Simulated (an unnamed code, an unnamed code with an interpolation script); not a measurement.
**G0W0 band structure of CaSnO3 (R-3)**

G0W0 gives levels on a mesh alone; what do the bands of CaSnO3 (R-3) look like between the points?

Calculated with the unnamed code; LDA, Wannier functions and G0W0, plane waves, PAW.

This is a report of a sequence of runs, with most program output left out.

**1. Starting point**

It takes space group R-3 (No. 148, trigonal). The conventional cell has a = 5.487 Å, b = 5.487 Å, c = 15.287 Å, α = 90.00°, β = 90.00°, γ = 120.00°. Nearest to Ca lie 6 O at 2.28 to 2.44 Å. Nearest to Sn lie 6 O at 2.06 to 2.12 Å. O has 2 Sn at 2.06 to 2.12 Å and 2 Ca at 2.28 to 2.44 Å nearest. Farther neighbours and most contacts between anions are not listed.

Geometry: measured cell, ions relaxed with LDA. The runs that relaxed it are not among those shown.

**2. LDA bands**

Levels along a band path, at the cheap level, show where the edges lie and whether the meshes to come will hold them.

This step: DFT, LDA, plane waves, PAW; PAW set soft_1.

input.yaml reads:

```yaml
crystal:
  lattice:
    - [2.7435189152, 1.5839713842, 5.0955018022]
    - [-2.7435189152, 1.5839713842, 5.0955018022]
    - [0.0, -3.1679427685, 5.0955018022]
  atoms:
    - { symbol: Ca, position: [0.6381912093, 0.6381912093, 0.6381912093] }
    - { symbol: Ca, position: [0.3618087907, 0.3618087907, 0.3618087907] }
    - { symbol: Sn, position: [0.8458501568, 0.8458501568, 0.8458501568] }
    - { symbol: Sn, position: [0.1541498432, 0.1541498432, 0.1541498432] }
    - { symbol: O, position: [0.7911651827, 0.0356002882, 0.4445919587] }
    - { symbol: O, position: [0.0356002882, 0.4445919587, 0.7911651827] }
    - { symbol: O, position: [0.4445919587, 0.7911651827, 0.0356002882] }
    - { symbol: O, position: [0.2088348173, 0.9643997118, 0.5554080413] }
    - { symbol: O, position: [0.9643997118, 0.5554080413, 0.2088348173] }
    - { symbol: O, position: [0.5554080413, 0.2088348173, 0.9643997118] }
kpoints:
  mp_grid: { grid: [4, 4, 4] }
  band_path:
    path:
      - [[0.0, 0.0, 0.0], [-0.5, -0.5, -0.5], [-0.5, -0.23108797, -0.76891203]]
      - [[-0.23108797, 0.23108797, -0.5], [0.0, 0.0, -0.5], [0.0, 0.0, 0.0], [0.0, 0.36554398, -0.36554398]]
      - [[-0.36554398, 0.0, -0.63445602], [-0.5, 0.0, -0.5], [0.0, 0.0, 0.0]]
    npoints: 10
hamiltonian:
  xc: lda
  pseudopotentials: { kind: paw, paw: { folder: soft_1 }, xc_functional: pbe }
scf:
  occupations: { method: fermi_dirac, width: 0.02 }
  n_extra_bands: 70
output:
  eigenvalues: true
  fatbands: true
  write_density: true
  write_potential: true
  elf: true
  volumetric_format: npy
```

Started as:

```console
$ dft run input.yaml --threads 3 --pin off --max-ram 92160MiB --backend cuda --events-out ev --progress --plain --runs-dir out --devices 1 --max-vram 13GiB
```

The job ended after 17 s (1 × NVIDIA H100 80GB HBM3 (shared by 6 runs) with 3 threads of AMD EPYC 7R13 (Zen 3), shared host; peak memory 1 GiB; 32 s of CPU time).

This step gave:

```yaml
filled_bands: 42
gap: 3.084 eV
valence_top_at: k = (-0.300, 0.000, -0.300)
conduction_bottom_at: Γ
least_direct_gap: 3.381 eV
```

The gap is indirect, with the least direct gap 0.30 eV higher.

Electronic bands along the path, in eV, zero at the top of the highest nominally filled band:

```csv
point,band 39,band 40,band 41,band 42,band 43,band 44,band 45,band 46
Γ,-0.34,-0.34,-0.30,-0.30,3.08,6.26,6.75,7.07
halfway,-0.33,-0.33,-0.17,-0.17,3.74,6.07,7.09,7.12
T,-0.28,-0.28,-0.10,-0.10,4.44,6.04,6.61,7.27
halfway,-0.47,-0.34,-0.08,-0.03,4.67,6.00,6.74,6.92
H2,-0.36,-0.32,-0.26,-0.11,5.18,5.49,6.41,6.70
jump to H0,-0.36,-0.32,-0.26,-0.11,5.18,5.49,6.41,6.70
halfway,-0.39,-0.32,-0.17,-0.04,5.14,5.56,6.40,6.71
L,-0.30,-0.27,-0.26,-0.13,5.10,5.62,6.60,6.75
halfway,-0.40,-0.28,-0.26,-0.13,4.03,6.04,6.52,6.81
Γ,-0.34,-0.34,-0.30,-0.30,3.08,6.26,6.75,7.07
halfway,-0.38,-0.30,-0.14,-0.07,4.32,6.00,6.34,6.82
S0,-0.36,-0.26,-0.22,-0.14,5.25,5.40,6.28,6.71
jump to S2,-0.36,-0.26,-0.22,-0.14,5.25,5.40,6.28,6.71
halfway,-0.45,-0.37,-0.21,-0.19,5.05,5.52,6.26,6.79
F,-0.50,-0.45,-0.21,-0.21,4.97,5.56,6.31,6.80
halfway,-0.51,-0.35,-0.17,-0.03,4.10,6.06,6.35,6.91
Γ,-0.34,-0.34,-0.30,-0.30,3.08,6.26,6.75,7.07
```

ELF in the ac plane of the conventional cell at fractional y = 0.000, with atoms of Ca and Sn and O within 0.2 Å of it. It is the smooth field of the valence electrons, not physical close to the nuclei.

Ten even steps from '0' (0.00) to '9' (0.84), each cell a mean:
```
002466520000000
115899961000111
124888972001121
002356521111210
111100014777421
111100038978841
100000016999731
863000001353258
996147752000499
973598896200169
212797785100001
001356531110000
000000136776300
420000488689413
995000389996279
997100024541399
642476310000035
026989840000000
126878851000111
012466411111110
002110025776310
121100059989622
100000038998621
000000002453100
```
Columns run along a (5.5 Å), rows up along c (15.3 Å), edges of the conventional cell, whose origin can differ from the input's. Atoms in or near the plane, at fractional coordinates: Ca at (0.00, 0.36), Ca at (0.00, 0.64), Sn at (0.00, 0.15), Sn at (0.00, 0.85), O at (0.31, 0.24), O at (0.39, 0.58), O at (0.69, 0.76), O at (0.61, 0.42).

Valence density in the ac plane of the conventional cell at fractional y = 0.000, with atoms of Ca and Sn and O within 0.2 Å of it. It is the smooth field of the valence electrons, not physical close to the nuclei.

Ten steps, logarithmic in the rise over the least value, from '0' (0 e/Å³) to '9' (11 e/Å³), each cell a mean:
```
000123210000000
112577531000111
754577631001246
985333211112379
763110012455457
221100014788532
111100013576421
652100001122246
874223321000368
753368752100246
111368853100001
000123332110000
000001134542100
321000247885222
764100136764357
874100011221368
542233100000134
124687420000111
334687521001123
874333211111368
985210012444479
542100025786435
110000014665311
000000001121000
```
Columns run along a (5.5 Å), rows up along c (15.3 Å), edges of the conventional cell, whose origin can differ from the input's. Atoms in or near the plane, at fractional coordinates: Ca at (0.00, 0.36), Ca at (0.00, 0.64), Sn at (0.00, 0.15), Sn at (0.00, 0.85), O at (0.31, 0.24), O at (0.39, 0.58), O at (0.69, 0.76), O at (0.61, 0.42).

**3. Wannier functions (O:2p Sn:5s Sn:5p) on 8×8×8**

Localised functions give a small Hamiltonian that interpolates between mesh points at no cost.

This step: maximally localised Wannier functions, LDA, plane waves, PAW; PAW set soft_1.

input.yaml, the sections that differ from step 2:

```yaml
kpoints:
  mp_grid: { grid: [4, 4, 4] }
scf:
  occupations: { method: fixed }
  n_extra_bands: 70
output:
  wannier:
    kmesh: [8, 8, 8]
    projections:
      - { species: O, l: p, shell: 2 }
      - { species: Sn, l: s, shell: 5 }
      - { species: Sn, l: p, shell: 5 }
    minimise: true
    write_hr: true
    seedname: w
    conv_tol: 1.0e-06
    max_iter: 20000
    stability_check: false
    disentanglement:
      window: [0.55, 19.73]
      frozen_window: [0.55, 13.36]
      conv_tol: 1.0e-08
# crystal, hamiltonian: as in step 2
```

The job ended after 3.1 min (1 × NVIDIA H100 80GB HBM3 (shared by 6 runs) with 3 threads; peak memory 1.9 GiB; 3.4 min of CPU time).

This step gave:

- gauge-invariant spread: 43.75 Å²
- diagonal spread: 0.06828 Å²
- off-diagonal spread: 3.656 Å²
- total spread: 47.47 Å²
- least projectability: 0.3869
- localisation steps: 7040
- disentanglement steps: 377
- r.m.s. interpolation error: 4.44e-4 eV
- r.m.s. error near the gap: 5.09e-4 eV

Near the gap the model misses directly solved bands by 0.5 meV r.m.s. and by 9 meV at most in the window tested. This tests the starting bands, not the corrections carried with them.

Wannier functions, by row:

```csv
function,x (Å),y (Å),z (Å),spread (Å²),nearest atom,distance (Å)
1,2.109,-0.159,6.369,1.038,O5,0.13
2,1.948,-0.105,6.441,1.029,O5,0.131
3,2.072,-0.121,6.489,1.243,O5,0.024
4,-1.187,-1.747,6.367,1.029,O6,0.129
5,-1.143,-1.734,6.488,1.253,O6,0.026
6,-1.067,-1.634,6.444,1.028,O6,0.129
7,-0.913,1.91,6.371,1.055,O7,0.131
8,-0.933,1.853,6.489,1.227,O7,0.022
9,-0.886,1.738,6.439,1.027,O7,0.131
10,-2.109,0.159,8.917,1.038,O8,0.13
11,-1.948,0.105,8.846,1.029,O8,0.131
12,-2.072,0.121,8.798,1.243,O8,0.024
13,1.187,1.747,8.92,1.029,O9,0.129
14,1.143,1.734,8.798,1.253,O9,0.026
15,1.067,1.634,8.843,1.028,O9,0.129
16,0.913,-1.91,8.916,1.055,O10,0.131
17,0.933,-1.853,8.798,1.227,O10,0.022
18,0.886,-1.738,8.847,1.027,O10,0.131
19,-0.621,0.499,12.97,3.299,Sn3,0.798
20,0.621,-0.499,2.312,3.299,Sn4,0.798
21,0,0,13.79,3.912,Sn3,0.862
22,0.743,0.288,12.97,3.299,Sn3,0.798
23,-0.122,-0.787,12.97,3.299,Sn3,0.798
24,0,0,1.495,3.912,Sn4,0.862
25,-0.743,-0.288,2.312,3.299,Sn4,0.798
26,0.122,0.787,2.312,3.299,Sn4,0.798
```

Frozen up to 6.08 eV; above it the model need not follow the bands. Electronic bands along the path, in eV, zero at the valence-band top:

```csv
point,band 39,band 40,band 41,band 42,band 43,band 44,band 45,band 46
Γ,-0.34,-0.34,-0.30,-0.30,3.08,6.26,7.73,9.99
halfway,-0.33,-0.33,-0.17,-0.17,3.74,6.07,7.27,9.76
T,-0.28,-0.28,-0.10,-0.10,4.44,6.04,6.71,9.62
halfway,-0.47,-0.34,-0.08,-0.03,4.67,6.00,7.03,8.93
H2,-0.36,-0.32,-0.26,-0.11,5.18,5.49,7.60,8.20
jump to H0,-0.36,-0.32,-0.26,-0.11,5.18,5.49,7.60,8.20
halfway,-0.39,-0.32,-0.17,-0.04,5.14,5.56,7.67,8.20
L,-0.30,-0.27,-0.26,-0.13,5.10,5.62,7.78,8.14
halfway,-0.40,-0.28,-0.26,-0.13,4.03,6.04,8.18,8.74
Γ,-0.34,-0.34,-0.30,-0.30,3.08,6.26,7.73,9.99
halfway,-0.38,-0.30,-0.14,-0.07,4.32,6.00,8.36,8.46
S0,-0.36,-0.26,-0.22,-0.14,5.25,5.40,7.69,8.06
jump to S2,-0.36,-0.26,-0.22,-0.14,5.25,5.40,7.69,8.06
halfway,-0.45,-0.37,-0.21,-0.19,5.05,5.52,7.75,8.28
F,-0.50,-0.45,-0.21,-0.21,4.97,5.56,7.84,8.36
halfway,-0.51,-0.35,-0.17,-0.03,4.10,6.06,7.87,8.79
Γ,-0.34,-0.34,-0.30,-0.30,3.08,6.26,7.73,9.99
```

The same for Kohn-Sham, solved directly:

```csv
point,band 39,band 40,band 41,band 42,band 43,band 44,band 45,band 46
Γ,-0.34,-0.34,-0.30,-0.30,3.08,6.26,6.75,7.07
T,-0.28,-0.28,-0.10,-0.10,4.44,6.04,6.61,7.27
H2,-0.36,-0.32,-0.26,-0.11,5.18,5.49,6.41,6.70
H0,-0.36,-0.32,-0.26,-0.11,5.18,5.49,6.41,6.70
L,-0.30,-0.27,-0.26,-0.13,5.10,5.62,6.60,6.75
Γ,-0.34,-0.34,-0.30,-0.30,3.08,6.26,6.75,7.07
S0,-0.36,-0.26,-0.22,-0.14,5.25,5.40,6.28,6.71
S2,-0.36,-0.26,-0.22,-0.14,5.25,5.40,6.28,6.71
F,-0.50,-0.45,-0.21,-0.21,4.97,5.56,6.31,6.80
Γ,-0.34,-0.34,-0.30,-0.30,3.08,6.26,6.75,7.07
```

**4. G0W0 at every point of the mesh: 4×4×4 mesh, 554 empty bands, screening to 150 eV, PAW set soft_1 files**

Now the one-shot GW correction: screening in the RPA, then the self-energy of the levels asked for.

This step: G0W0 on LDA, plane waves, PAW; PAW set soft_1.

input.yaml, the sections that differ from step 3:

```yaml
scf:
  occupations: { method: fixed }
gw:
  n_empty_bands: 554
  ecut_chi: 150.0
  qp_bands: [v18, c2]
  screening: { model: contour_deformation }
# crystal, kpoints, hamiltonian: as in step 3
# output: removed
```

The job ended after 2.6 min (1 × NVIDIA H100 80GB HBM3 (shared by 6 runs) with 3 threads; peak memory 1.9 GiB; 4.8 min of CPU time).

Numbers from this step:

```yaml
bands_summed: 596
rpa_eps_infinity_on_this_mesh_eigenvalues: 3.559, 3.928, 3.928
plane_waves_in_the_screening_matrix: 551
q_points_in_the_mesh: 64
g0w0_gap_on_the_mesh: 4.907 eV
k_of_the_valence_top: 0, 0.25, 0.25
k_of_the_conduction_bottom: 0, 0, 0
starting_gap_on_the_mesh: 3.105 eV
z_at_the_valence_top: 0.7536
z_at_the_conduction_bottom: 0.8193
least_direct_g0w0_gap_on_the_computed_points: 5.167 eV
```

The gap on the mesh goes from 3.11 eV to 4.91 eV, a correction of +1.80 eV. Between the two edge states, bare exchange in place of the xc potential would open the gap by 9.64 eV, and correlation takes back 7.84 eV. The start differs from the 3.08 eV found before because this mesh misses an edge.

**5. Interpolating the corrections**

A script adds the corrections, carried to the Wannier functions and back, to the LDA levels, along the path and on a 13×13×13 mesh.

| Quantity | Value |
| --- | --- |
| G0W0 gap over the zone | 4.878 eV |
| conduction bottom at | Γ |
| starting gap over the zone | 3.076 eV |
| least direct G0W0 gap | 5.167 eV |
| G0W0 gap on the mesh | 4.907 eV |
| valence width, start | 6.584 eV |
| valence width, G0W0 | 6.559 eV |
| gap by a rigid shift | 4.878 eV |

Levels solved directly plus the interpolated quasiparticle correction. Limits: finite bands, cutoff and mesh; no spin-orbit coupling. The quasiparticle bands at the labelled points (eV, zero at the valence-band top of each set):

```csv
point,band 39,band 40,band 41,band 42,band 43
Γ,-0.34,-0.33,-0.28,-0.28,4.89
halfway,-0.32,-0.32,-0.14,-0.14,5.65
T,-0.27,-0.27,-0.09,-0.09,6.52
halfway,-0.47,-0.35,-0.07,-0.02,6.84
H2,-0.38,-0.36,-0.25,-0.14,7.47
jump to H0,-0.38,-0.36,-0.25,-0.14,7.47
halfway,-0.41,-0.31,-0.18,-0.04,7.38
L,-0.33,-0.30,-0.24,-0.16,7.29
halfway,-0.41,-0.28,-0.24,-0.11,5.98
Γ,-0.34,-0.33,-0.28,-0.28,4.89
halfway,-0.36,-0.33,-0.11,-0.07,6.34
S0,-0.38,-0.26,-0.24,-0.16,7.55
jump to S2,-0.38,-0.26,-0.24,-0.16,7.55
halfway,-0.48,-0.37,-0.23,-0.22,7.33
F,-0.54,-0.45,-0.27,-0.22,7.24
halfway,-0.50,-0.35,-0.18,-0.02,6.10
Γ,-0.34,-0.33,-0.28,-0.28,4.89
```

The same for LDA:

```csv
point,band 39,band 40,band 41,band 42,band 43
Γ,-0.34,-0.34,-0.30,-0.30,3.08
T,-0.28,-0.28,-0.10,-0.10,4.44
H2,-0.36,-0.32,-0.26,-0.11,5.18
H0,-0.36,-0.32,-0.26,-0.11,5.18
L,-0.30,-0.27,-0.26,-0.13,5.10
Γ,-0.34,-0.34,-0.30,-0.30,3.08
S0,-0.36,-0.26,-0.22,-0.14,5.25
S2,-0.36,-0.26,-0.22,-0.14,5.25
F,-0.50,-0.45,-0.21,-0.21,4.97
Γ,-0.34,-0.34,-0.30,-0.30,3.08
```

Minima of the lowest conduction band, from levels solved directly at the displaced points, plus the interpolated correction; masses are left empty at degenerate points, on flat bands and where the interpolated correction rules the curvature; G0W0 masses are rough. Conduction valleys, by row:

```csv
point,k (reciprocal lattice),valleys in the zone,G0W0 level above the valence top (eV),LDA level above the valence top (eV),G0W0 principal masses (m_e),LDA principal masses (m_e)
Γ,0.000 0.000 0.000,1,4.878,3.076,0.323 0.323 0.387,0.347 0.347 0.422
```

Second differences of levels solved directly at the displaced points, plus the interpolated correction, at the quasiparticle band edges; no spin-orbit coupling; left empty where the band is flat or the interpolated correction rules the curvature. Effective masses, by row:

```csv
carrier,point,Cartesian direction,band,LDA mass (m_e),G0W0 mass (m_e)
hole,0.392 0.255 0.023,100,42,8.309,6.597
hole,0.392 0.255 0.023,010,42,1.182,1.131
hole,0.392 0.255 0.023,001,42,2.33,2.4
hole,0.392 0.255 0.023,110,42,3.412,3.067
hole,0.392 0.255 0.023,111,42,1.73,1.67
electron,Γ,100,43,0.347,0.323
electron,Γ,010,43,0.347,0.323
electron,Γ,001,43,0.423,0.388
electron,Γ,110,43,0.347,0.323
electron,Γ,111,43,0.368,0.342
```

Corrections by starting level (eV, on the run's own energy scale, so only their differences matter):

```csv
start,correction
-6.55,−0.73
-5.05,−0.77
-3.69,−0.84
-3.20,−0.87
-2.85,−0.88
-2.30,−0.83
-1.54,−0.82
-1.19,−0.94
-0.92,−0.85
-0.74,−0.76
-0.60,−0.75
-0.35,−0.77
-0.26,−0.75
-0.10,−0.78
-0.01,−0.77
3.10,+1.05
4.46,+1.32
6.07,+1.61
```

**6. LDA+SOC bands, for comparison**

The many-body steps leave out spin-orbit coupling, so its effect is taken from a two-component run, with twice the bands.

This step: DFT, LDA with spin-orbit coupling, plane waves, PAW; PAW set soft_1.

input.yaml, as its differences from that of step 4:

```diff
@@ -18,11 +18,18 @@
   mp_grid: { grid: [4, 4, 4] }
+  band_path:
+    path:
+      - [[0.0, 0.0, 0.0], [-0.5, -0.5, -0.5], [-0.5, -0.23108797, -0.76891203]]
+      - [[-0.23108797, 0.23108797, -0.5], [0.0, 0.0, -0.5], [0.0, 0.0, 0.0], [0.0, 0.36554398, -0.36554398]]
+      - [[-0.36554398, 0.0, -0.63445602], [-0.5, 0.0, -0.5], [0.0, 0.0, 0.0]]
+    npoints: 10
 hamiltonian:
   xc: lda
-  pseudopotentials: { kind: paw, paw: { folder: soft_1 }, xc_functional: pbe }
+  pseudopotentials: { kind: paw_fr, paw: { folder: soft_1 }, xc_functional: pbe }
 scf:
-  occupations: { method: fixed }
-gw:
-  n_empty_bands: 554
-  ecut_chi: 150.0
-  qp_bands: [v18, c2]
-  screening: { model: contour_deformation }
+  occupations: { method: fermi_dirac, width: 0.02 }
+  n_extra_bands: 14
+magnetization:
+  noncollinear: true
+  spin_orbit: true
+output:
+  eigenvalues: true
```

It took 13 s on 1 × NVIDIA H100 80GB HBM3 (shared by 6 runs) with 3 threads; peak memory 1.6 GiB; 14 s of CPU time.

This step gave:

```yaml
filled_bands: 84
gap: 3.087 eV
valence_top_at: k = (-0.300, 0.000, -0.300)
conduction_bottom_at: Γ
least_direct_gap: 3.376 eV
```

The gap is that of LDA.

Electronic bands along the path, in eV, zero at the top of the highest nominally filled band:

```csv
point,band 81,band 82,band 83,band 84,band 85,band 86,band 87,band 88
Γ,-0.30,-0.30,-0.29,-0.29,3.09,3.09,6.26,6.26
halfway,-0.17,-0.17,-0.16,-0.16,3.75,3.75,6.07,6.07
T,-0.11,-0.11,-0.10,-0.10,4.44,4.44,6.04,6.04
halfway,-0.08,-0.08,-0.03,-0.03,4.68,4.68,6.00,6.00
H2,-0.26,-0.26,-0.11,-0.11,5.19,5.19,5.49,5.49
jump to H0,-0.26,-0.26,-0.11,-0.11,5.19,5.19,5.49,5.49
halfway,-0.17,-0.17,-0.04,-0.04,5.15,5.15,5.56,5.56
L,-0.26,-0.26,-0.13,-0.13,5.11,5.11,5.63,5.63
halfway,-0.26,-0.26,-0.13,-0.13,4.04,4.04,6.05,6.05
Γ,-0.30,-0.30,-0.29,-0.29,3.09,3.09,6.26,6.26
halfway,-0.14,-0.14,-0.07,-0.07,4.32,4.32,6.00,6.00
S0,-0.22,-0.22,-0.14,-0.14,5.26,5.26,5.40,5.40
jump to S2,-0.22,-0.22,-0.14,-0.14,5.26,5.26,5.40,5.40
halfway,-0.21,-0.21,-0.19,-0.19,5.06,5.06,5.52,5.52
F,-0.21,-0.21,-0.21,-0.21,4.97,4.97,5.56,5.56
halfway,-0.17,-0.17,-0.03,-0.03,4.10,4.10,6.07,6.07
Γ,-0.30,-0.30,-0.29,-0.29,3.09,3.09,6.26,6.26
```

**7. Summary of results**

| Quantity | Value |
| --- | --- |
| LDA gap | 3.08 eV |
| G0W0 gap over the zone | 4.88 eV, indirect |
| least direct G0W0 gap, in the model | 5.17 eV |
| with the spin-orbit change | 4.88 eV |
| GW settings | 4×4×4 mesh, 554 empty bands, screening to 150 eV, PAW set soft_1 files |
| known limits | not at the basis limit; no spin-orbit coupling |

**Reading.** The Wannier model follows the LDA bands to under 1 meV r.m.s. near the gap. The G0W0 gap over the zone is 4.88 eV, indirect, from k = (0.392, 0.255, 0.023) to Γ; on the mesh alone it is 4.91 eV, and a rigid shift of the LDA bands would give 4.88 eV. The valence width in the model goes from 6.58 eV to 6.56 eV. At the band edge the lightest electron mass is 0.35 m_e at the start and 0.32 m_e in G0W0; the G0W0 masses rest on corrections from the 4×4×4 mesh alone and are rough. LDA+SOC gives a gap of 3.09 eV on the same path, a spin-orbit change of +0.003 eV that would bring the G0W0 gap to 4.88 eV. Bands and cutoff are finite, so the gap is not at the basis limit. The miss can reach some tenths of an eV and take either sign; the mesh is an error of its own. Above the frozen window of the model the interpolated levels need not meet the computed ones, even at points of the mesh.

[Paths, hosts, dates, memory and timing lines, banners, echoed tables and standing remarks are left out of the program output.]

[Logs are printed without paths, hosts, clocks, repeated set-up lines and the standing remarks that a program may print on its own settings, such as how far it seeks lower states.]

[Runs of the session that timed out or met a known fault of the program may be left out.]

[Hosts, paths, dates, database ids (printed as entryN), source tags and the programs' standing remarks are cut or masked in the printed files.]
